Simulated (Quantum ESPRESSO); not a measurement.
Some values are withheld and marked by numbers in brackets.

## The (100) face of wurtzite AlN (24-atom slab): surface electronic structure

The cell holds 24 atoms: 12 Al and 12 N. Its edges and angles: a = 3.113 Å, b = 4.981 Å, c = 27.378 Å, α = 90.0°, β = 90.0°, γ = 90.0°. It derives from AlN. How the cell was made: stoichiometric; both faces alike; atoms in the cell: 24.; then relaxed. Regions: L1, 2 atoms (1 Al and 1 N); L2, 2 atoms (1 Al and 1 N); L3, 2 atoms (1 Al and 1 N); mid, 4 atoms (2 Al and 2 N); rest, 14 atoms (7 Al and 7 N). Vacuum lies along c.

```
method                        : DFT, PBEsol, plane waves, ultrasoft GBRV pseudopotentials, scalar-relativistic
program                       : Quantum ESPRESSO 7.5
settings of one run           : cutoff 544.2 eV, 8×6×1 k-mesh, fd occupations, smearing width 0.02 eV, gbrv-pbesol-1.5, 66 bands, photon energies (21.2, 40.8, 1486.7, 5414.7, 9251.7) eV, gaussian fwhm 0.35 eV, lorentzian fwhm at zero 0.1 eV, lorentzian slope 0.05 eV per eV, sample temperature 20 K, light unpolarised, analyser angle 54.7 deg from the beam (unpolarised) or the polarisation (linear), emission gaussian fwhm 0.5 eV, emission angle 30 deg from the normal, DOS method Gaussian
notes                         : The affinity uses the Kohn–Sham gap, which is too small, so the true affinity is lower and the true ionisation potential usually higher.
ionisation potential          : [2]
electron affinity (Kohn–Sham) : [1]
```

**Question.** What are the withheld values?

[1] electron affinity (Kohn–Sham) (AlN): 2.94 eV. The valence top of the (100) face of wurtzite AlN (24-atom slab) lies 5.73 eV below the vacuum and the lowest empty level 2.94 eV.
[2] ionisation potential (AlN): 5.73 eV. The valence top of the (100) face of wurtzite AlN (24-atom slab) lies 5.73 eV below the vacuum and the lowest empty level 2.94 eV.

Wall times in the study that this comes from, which may hold more runs than are used here (PBEsol, AlN, 24 atoms, cutoff 544.2 eV), on shared hosts:

| program | run | k-mesh | hardware | wall time |
| --- | --- | --- | --- | --- |
| Quantum ESPRESSO's pw.x | relaxation of atoms | 8×4×1 | 4 MPI ranks of Arm Neoverse N1 | 50 min |
| Quantum ESPRESSO's pw.x | SCF | 8×6×1 | 4 MPI ranks of Arm Neoverse N1 | 6.5 min |
| Quantum ESPRESSO's pp.x and average.x | post-processing | 8×6×1 | 1 thread of Arm Neoverse N1 | 2.4 s |
| Quantum ESPRESSO's projwfc.x | projections | 8×6×1 | 4 MPI ranks of Arm Neoverse N1 | 4.9 s |
| Quantum ESPRESSO's pw.x | bands at fixed density | – | 4 MPI ranks of Arm Neoverse N1 | 4.4 min |

Each time is that of one step. Some steps read the files of earlier runs, which need not all be listed here.

[Logs are printed without paths, hosts, clocks, repeated set-up lines and the standing remarks that a program may print on its own settings, such as how far it seeks lower states.]

[Hosts, paths, dates, database ids (printed as entryN), source tags and the programs' standing remarks are cut or masked in the printed files.]

[Maps of the electrostatic potential energy from the unnamed code leave out the sawtooth potential of an applied field or a dipole correction, so their vacuum need not be flat; work functions include it.]
